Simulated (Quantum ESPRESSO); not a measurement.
# Monolayer Bi2Te3, strain -4 %: surface electronic structure

How far below the vacuum do the levels of monolayer Bi2Te3, strain -4 % lie, and where along the normal do they sit? Spin–orbit coupling is left out of the bands unless a step names it.

Method: DFT, PBEsol, plane waves, norm-conserving PseudoDojo pseudopotentials, scalar-relativistic, in Quantum ESPRESSO 7.5.

## Step 1: The starting structure

The cell holds 5 atoms: 3 Te and 2 Bi. Its edges and angles: a = 4.211 Å, b = 4.211 Å, c = 22.553 Å, α = 90.0°, β = 90.0°, γ = 120.0°. It derives from Bi2Te3. How the cell was made: sheets cut from a layered crystal; 1 sheet; biaxial strain (%): -4. Regions: L1, 1 atom (1 Te); L2, 1 atom (1 Bi); L3, 1 atom (1 Te); rest, 2 atoms (1 Bi and 1 Te). Vacuum lies along c.

## Step 2: Relaxation

The cut or typed positions aren't at rest, and spectra shift with geometry, so the relaxation comes first. A dispersion term is on.

The input, relax.in:

```
&control
  calculation = 'relax'
  prefix = 'pes'
  outdir = './tmp'
  pseudo_dir = './pp'
  tprnfor = .true.
  nstep = 45
  forc_conv_thr = 0.00117
/
&system
  ibrav = 0
  nat = 5
  ntyp = 2
  ecutwfc = 80.0
  ecutrho = 320.0
  occupations = 'smearing'
  nbnd = 47
  smearing = 'fd'
  degauss = 0.00147
  vdw_corr = 'dft-d3'
  dftd3_version = 4
/
&electrons
  conv_thr = 3e-08
  mixing_beta = 0.3
  electron_maxstep = 120
  mixing_mode = 'local-TF'
/
&ions
/
ATOMIC_SPECIES
Te 127.6000 Te.upf
Bi 208.9804 Bi.upf
CELL_PARAMETERS angstrom
 4.210560000 0.000000000 0.000000000
 -2.105280000 3.646451924 0.000000000
 0.000000000 0.000000000 22.553090333
ATOMIC_POSITIONS crystal
Te 0.333333333 0.666666667 0.667451339
Bi 0.000000000 0.000000000 0.590148769
Te 0.666666667 0.333333333 0.500000000
Bi 0.333333333 0.666666667 0.409851231
Te 0.000000000 0.000000000 0.332548661
K_POINTS automatic
6 6 1 0 0 0
```

Started as:

```bash
> OMP_NUM_THREADS=1 mpirun -n 4 pw.x -nk 4 -in relax.in > relax.out
```

What it wrote:

```text
Program PWSCF v.7.5 starts

     This program is part of the open-source Quantum ESPRESSO suite
     for quantum simulation of materials; please cite
         "P. Giannozzi et al., J. Phys.:Condens. Matter 21 395502 (2009);
         "P. Giannozzi et al., J. Phys.:Condens. Matter 29 465901 (2017);
         "P. Giannozzi et al., J. Chem. Phys. 152 154105 (2020);
          URL
     in publications or presentations arising from this work. More details at

     Parallel version (MPI & OpenMP), running on       4 processor cores
     Number of MPI processes:                 4
     Threads/MPI process:                     1

     MPI processes distributed on     1 nodes
     122759 MiB available memory on the printing compute node when the environment starts

     Current dimensions of program PWSCF are:
     Max number of different atomic species (ntypx) = 10
     Max number of k-points (npk) =  40000
     Max angular momentum in pseudopotentials (lmaxx) =  4
     Message from routine setup:
     using ibrav=0 with symmetry is DISCOURAGED, use correct ibrav instead

     K-points division:     npool     =       4
     Subspace diagonalization in iterative solution of the eigenvalue problem:
     a serial algorithm will be used

     G-vector sticks info
     --------------------
     sticks:   dense  smooth     PW     G-vecs:    dense   smooth      PW
     Sum        1393    1393    379               226107   226107   33411

     Using Slab Decomposition

     bravais-lattice index     =            0
     lattice parameter (alat)  =       7.9568  a.u.
     unit-cell volume          =    2336.7541 (a.u.)^3
     number of atoms/cell      =            5
     number of atomic types    =            2
     number of electrons       =        78.00
     number of Kohn-Sham states=           47
     kinetic-energy cutoff     =      80.0000  Ry
     charge density cutoff     =     320.0000  Ry
     scf convergence threshold =      3.0E-08
     mixing beta               =       0.3000
     number of iterations used =            8  local-TF  mixing
     energy convergence thresh.=      1.0E-04
     force convergence thresh. =      1.2E-03
     Exchange-correlation= PBESOL
                           (   1   4  10   8   0   0   0)
     nstep                     =           45

     celldm(1)=   7.956805  celldm(2)=   0.000000  celldm(3)=   0.000000
     celldm(4)=   0.000000  celldm(5)=   0.000000  celldm(6)=   0.000000

     crystal axes: (cart. coord. in units of alat)
               a(1) = (   1.000000   0.000000   0.000000 )
               a(2) = (  -0.500000   0.866025   0.000000 )
               a(3) = (   0.000000   0.000000   5.356316 )

     reciprocal axes: (cart. coord. in units 2 pi/alat)
               b(1) = (  1.000000  0.577350 -0.000000 )
               b(2) = (  0.000000  1.154701  0.000000 )
               b(3) = (  0.000000 -0.000000  0.186695 )

     PseudoPot. # 1 for Te read from file:
     ./pp/Te.upf
     Pseudo is Norm-conserving + core correction, Zval = 16.0
     Generated using ONCVPSP code by D. R. Hamann
     Using radial grid of 1294 points,  6 beta functions with:
                l(1) =   0
                l(2) =   0
                l(3) =   1
                l(4) =   1
                l(5) =   2
                l(6) =   2

     PseudoPot. # 2 for Bi read from file:
     ./pp/Bi.upf
     Pseudo is Norm-conserving + core correction, Zval = 15.0
     Generated using ONCVPSP code by D. R. Hamann
     Using radial grid of 1472 points,  6 beta functions with:
                l(1) =   0
                l(2) =   0
                l(3) =   1
                l(4) =   1
                l(5) =   2
                l(6) =   2

     atomic species   valence    mass     pseudopotential
     Te               16.00   127.60000     Te( 1.00)
     Bi               15.00   208.98040     Bi( 1.00)

     12 Sym. Ops., with inversion, found ( 6 have fractional translation)

   Cartesian axes

     site n.     atom                  positions (alat units)
         1        Te     tau(   1) = (  -0.0000000   0.5773503   3.5750804  )
         2        Bi     tau(   2) = (   0.0000000   0.0000000   3.1610234  )
         3        Te     tau(   3) = (   0.5000000   0.2886751   2.6781581  )
         4        Bi     tau(   4) = (  -0.0000000   0.5773503   2.1952927  )
         5        Te     tau(   5) = (   0.0000000   0.0000000   1.7812357  )

     --------------------------------------------
     DFT-D3 Dispersion Correction (3-body terms):
     --------------------------------------------
       Reference C6 values for interpolation:

         atom   Coordination number   C6
         Te         0.000           851.07
         Te         0.981           850.20
         Te         1.964           837.16
         Bi         0.000          1235.06
         Bi         0.982          1188.09
         Bi         1.966          1132.10
         Bi         2.950          1067.76

       Values used:

         atom   Coordination number  R0_AB[au]  C6      C8
         Te         3.003            3.676    837.16  84978.06
         Bi         5.892            3.890   1067.76 147315.96
         Te         5.133            3.676    837.16  84978.05
         Bi         5.892            3.890   1067.76 147315.96
         Te         3.003            3.676    837.16  84978.06

         Molecular C6 ( Ry / a.u.^6 ) =     23149.02

     number of k points=     7  Fermi-Dirac smearing, width (Ry)=  0.0015
                       cart. coord. in units 2pi/alat
        k(    1) = (   0.0000000   0.0000000   0.0000000), wk =   0.0555556
        k(    2) = (   0.0000000   0.1924501   0.0000000), wk =   0.3333333
        k(    3) = (   0.0000000   0.3849002   0.0000000), wk =   0.3333333
        k(    4) = (   0.0000000  -0.5773503   0.0000000), wk =   0.1666667
        k(    5) = (   0.1666667   0.2886751   0.0000000), wk =   0.3333333
        k(    6) = (   0.1666667   0.4811252   0.0000000), wk =   0.6666667
        k(    7) = (   0.3333333   0.5773503   0.0000000), wk =   0.1111111

     Dense  grid:   226107 G-vectors     FFT dimensions: (  45,  45, 243)

     Estimated max dynamical RAM per process >     334.01 MB

     Estimated total dynamical RAM >       1.14 GB

     Initial potential from superposition of free atoms

     starting charge      77.9979, renormalised to      78.0000

     negative rho (up, down):  5.030E-05 0.000E+00
     Starting wfcs are   45 randomized atomic wfcs +    2 random wfcs

     total cpu time spent up to now is        3.1 secs

     per-process dynamical memory:   196.7 Mb

[...]
atom    4 type  2   force =     0.00000000    0.00000000   -0.00194836
     atom    5 type  1   force =    -0.00000000    0.00000000    0.00134087

     Total force =     0.003345     Total SCF correction =     0.000078
     Energy error            =      8.3E-05 Ry
     Gradient error          =      1.9E-03 Ry/Bohr

     number of scf cycles    =   8
     number of bfgs steps    =   7

     energy             old  =    -955.9770506828 Ry
     energy             new  =    -955.9771336958 Ry

     CASE: energy            _new < energy            _old

     new trust radius        =       0.0069166934 bohr
     new conv_thr            =       0.0000000003 Ry

ATOMIC_POSITIONS (crystal)
[...]
Te               0.6666666670        0.3333333330        0.5000000000
Bi               0.3333333330        0.6666666670        0.4089956128
Te               0.0000000000        0.0000000000        0.3301480539

     XML data file
     NEW-OLD atomic charge density approx. for the potential

     negative rho (up, down):  1.230E-07 0.000E+00

[...]
per-process dynamical memory:   219.5 Mb

     Self-consistent Calculation

[...]
Threshold (ethr) on eigenvalues was too large:
     Diagonalizing with lowered threshold

[...]
negative rho (up, down):  1.119E-08 0.000E+00

[...]
total energy              =    -955.97714988 Ry
[...]
iteration #  2     ecut=    80.00 Ry     beta= 0.30
     Davidson diagonalization with overlap
     ethr =  2.21E-08,  avg # of iterations =  1.0

     total cpu time spent up to now is      609.5 secs

     total energy              =    -955.97714813 Ry
     estimated scf accuracy    <       0.00000889 Ry

     iteration #  3     ecut=    80.00 Ry     beta= 0.30
     Davidson diagonalization with overlap
     ethr =  1.14E-08,  avg # of iterations =  1.7

     total cpu time spent up to now is      619.5 secs

     total energy              =    -955.97714890 Ry
     estimated scf accuracy    <       0.00000021 Ry

     iteration #  4     ecut=    80.00 Ry     beta= 0.30
     Davidson diagonalization with overlap
     ethr =  2.72E-10,  avg # of iterations =  2.6

     total cpu time spent up to now is      627.3 secs

     total energy              =    -955.97714891 Ry
     estimated scf accuracy    <       0.00000005 Ry

     iteration #  5     ecut=    80.00 Ry     beta= 0.30
     Davidson diagonalization with overlap
     ethr =  6.65E-11,  avg # of iterations =  2.0

     total cpu time spent up to now is      635.4 secs

     total energy              =    -955.97714892 Ry
     estimated scf accuracy    <          9.1E-09 Ry

     iteration #  6     ecut=    80.00 Ry     beta= 0.30
     Davidson diagonalization with overlap
     ethr =  1.17E-11,  avg # of iterations =  2.0

     total cpu time spent up to now is      644.4 secs

     total energy              =    -955.97714891 Ry
     estimated scf accuracy    <          2.8E-09 Ry

     iteration #  7     ecut=    80.00 Ry     beta= 0.30
     Davidson diagonalization with overlap
     ethr =  3.55E-12,  avg # of iterations =  2.0

     total cpu time spent up to now is      652.2 secs

     total energy              =    -955.97714891 Ry
     estimated scf accuracy    <          1.3E-09 Ry

     iteration #  8     ecut=    80.00 Ry     beta= 0.30
     Davidson diagonalization with overlap
     ethr =  1.67E-12,  avg # of iterations =  2.0

     total cpu time spent up to now is      661.7 secs

     total energy              =    -955.97714891 Ry
     estimated scf accuracy    <          5.1E-10 Ry

     iteration #  9     ecut=    80.00 Ry     beta= 0.30
     Davidson diagonalization with overlap
     ethr =  6.49E-13,  avg # of iterations =  2.0

     total cpu time spent up to now is      667.1 secs

     End of self-consistent calculation

          k = 0.0000 0.0000 0.0000 ( 28273 PWs)   bands (ev):

[...]
3.3503   3.3503   4.3130   4.3130   4.3265   6.3380   6.5650

          k = 0.0000 0.1925 0.0000 ( 28263 PWs)   bands (ev):

[...]
3.7006   3.7703   4.7346   4.7453   5.2461   6.4432   6.7664

          k = 0.0000 0.3849 0.0000 ( 28232 PWs)   bands (ev):

[...]
3.8668   3.8924   5.0309   5.3627   5.5127   6.0090   7.1619

          k = 0.0000-0.5774 0.0000 ( 28276 PWs)   bands (ev):

[...]
3.5378   3.8634   5.0494   5.1662   5.5345   5.9434   7.1160

          k = 0.1667 0.2887 0.0000 ( 28231 PWs)   bands (ev):

[...]
3.8267   3.8511   4.9410   5.6607   5.7979   6.6802   6.7650

          k = 0.1667 0.4811 0.0000 ( 28198 PWs)   bands (ev):

[...]
-20.9911 -20.9757 -20.9724 -20.9682 -20.9664 -20.9576 -20.9565 -20.9502
   -20.9486  -9.7941  -9.4639  -8.6531  -8.0829  -7.7761  -2.9238  -2.1156
    -1.7248  -1.4532  -0.8879  -0.4175   0.3736   0.8855   1.2825   3.3507
     3.7786   4.0881   5.2342   5.7983   6.1031   6.1755   7.4290

          k = 0.3333 0.5774 0.0000 ( 28239 PWs)   bands (ev):

   -34.4271 -34.4271 -34.4268 -34.4268 -34.4209 -34.4209 -34.4209 -34.4209
   -34.4204 -34.4204 -34.4099 -34.4008 -34.4008 -34.3533 -34.3533 -20.9864
   -20.9864 -20.9830 -20.9772 -20.9620 -20.9612 -20.9612 -20.9608 -20.9498
   -20.9498  -8.9494  -8.9494  -8.6754  -8.5288  -8.5288  -2.7860  -2.3364
    -2.3364  -1.6513  -0.9451  -0.9451   0.1941   1.0086   1.0086   3.2737
     4.1378   4.1378   5.4274   6.2445   6.2445   8.3587   8.3587

     the Fermi energy is     2.4856 ev

!    total energy              =    -955.97714891 Ry
     estimated scf accuracy    <          6.4E-11 Ry
     smearing contrib. (-TS)   =      -0.00000000 Ry
     internal energy E=F+TS    =    -955.97714891 Ry

     The total energy is F=E-TS. E is the sum of the following terms:
     one-electron contribution =   -3585.57652288 Ry
     hartree contribution      =    1805.96765332 Ry
     xc contribution           =    -232.22790554 Ry
     ewald contribution        =    1055.98542963 Ry
     DFT-D3 Dispersion         =      -0.12580343 Ry

     convergence has been achieved in   9 iterations

     Forces acting on atoms (cartesian axes, Ry/au):

     atom    1 type  1   force =     0.00000000    0.00000000   -0.00059344
     atom    2 type  2   force =     0.00000000   -0.00000000    0.00061343
     atom    3 type  1   force =     0.00000000   -0.00000000    0.00000000
     atom    4 type  2   force =     0.00000000    0.00000000   -0.00061343
     atom    5 type  1   force =     0.00000000    0.00000000    0.00059344

     Total force =     0.001207     Total SCF correction =     0.000008
     Energy error            =      1.5E-05 Ry
     Gradient error          =      6.1E-04 Ry/Bohr

     bfgs converged in   9 scf cycles and   8 bfgs steps
     (criteria: energy <  1.0E-04 Ry, force <  1.2E-03 Ry/Bohr)

     End of BFGS Geometry Optimization

     Final energy             =    -955.9771489107 Ry

     File ./tmp/pes.bfgs deleted, as requested
Begin final coordinates

ATOMIC_POSITIONS (crystal)
Te               0.3333333330        0.6666666670        0.6698519461
Bi              -0.0000000000       -0.0000000000        0.5910043872
Te               0.6666666670        0.3333333330        0.5000000000
Bi               0.3333333330        0.6666666670        0.4089956128
Te               0.0000000000        0.0000000000        0.3301480539
End final coordinates

     XML data file, charge density, pseudopotentials, collected wavefunctions

     Called by init_run:

     Called by electrons:

     Called by c_bands:

     Called by *egterg:

     Called by h_psi:
                                        0.00s GPU  (     637 calls)

     General routines

     Parallel routines

=------------------------------------------------------------------------------=
   JOB DONE.
=------------------------------------------------------------------------------=
```

Wall time 11 min (4 MPI ranks of Intel Xeon at 2.70GHz, shared host).

Relaxation path:

```csv
step,energy less that of the first step (eV),largest force (eV/Å)
1,0.0000,0.2420
2,-0.0027,0.1852
3,-0.0046,0.1318
4,-0.0061,0.0632
5,-0.0068,0.1001
6,-0.0076,0.1149
7,-0.0085,0.1049
8,-0.0096,0.0501
9,-0.0098,0.0158
```

The atoms that moved most (Å):

```csv
atom,dx,dy,dz,length
Te1,0.000,0.000,0.054,0.054
Te5,0.000,0.000,-0.054,0.054
Bi4,0.000,0.000,-0.019,0.019
Bi2,0.000,0.000,0.019,0.019
```

The relaxed structure:

```cif
data_structure
_symmetry_space_group_name_H-M 'P 1'
_symmetry_Int_Tables_number 1
_cell_length_a 4.2106
_cell_length_b 4.2106
_cell_length_c 22.5531
_cell_angle_alpha 90.000
_cell_angle_beta 90.000
_cell_angle_gamma 120.000
_cell_volume 346.27
loop_
_atom_site_label
_atom_site_type_symbol
_atom_site_fract_x
_atom_site_fract_y
_atom_site_fract_z
_atom_site_occupancy
Te1 Te 0.33333 0.66667 0.66985 1
Bi2 Bi 0.00000 0.00000 0.59100 1
Te3 Te 0.66667 0.33333 0.50000 1
Bi4 Bi 0.33333 0.66667 0.40900 1
Te5 Te 0.00000 0.00000 0.33015 1
```

Numbers from this step:

- free energy: -13006.7317 eV
- Fermi energy: 2.486 eV
- gap on the k-mesh: 1.307 eV

The relaxation ends 2.0 meV an atom lower, with a largest force of 0.016 eV/Å.

(Continued in part 2 of 4.)

[Logs are printed without paths, hosts, clocks, repeated set-up lines and the standing remarks that a program may print on its own settings, such as how far it seeks lower states.]

[Hosts, paths, dates, database ids (printed as entryN), source tags and the programs' standing remarks are cut or masked in the printed files.]

[Maps of the electrostatic potential energy from the unnamed code leave out the sawtooth potential of an applied field or a dipole correction, so their vacuum need not be flat; work functions include it.]
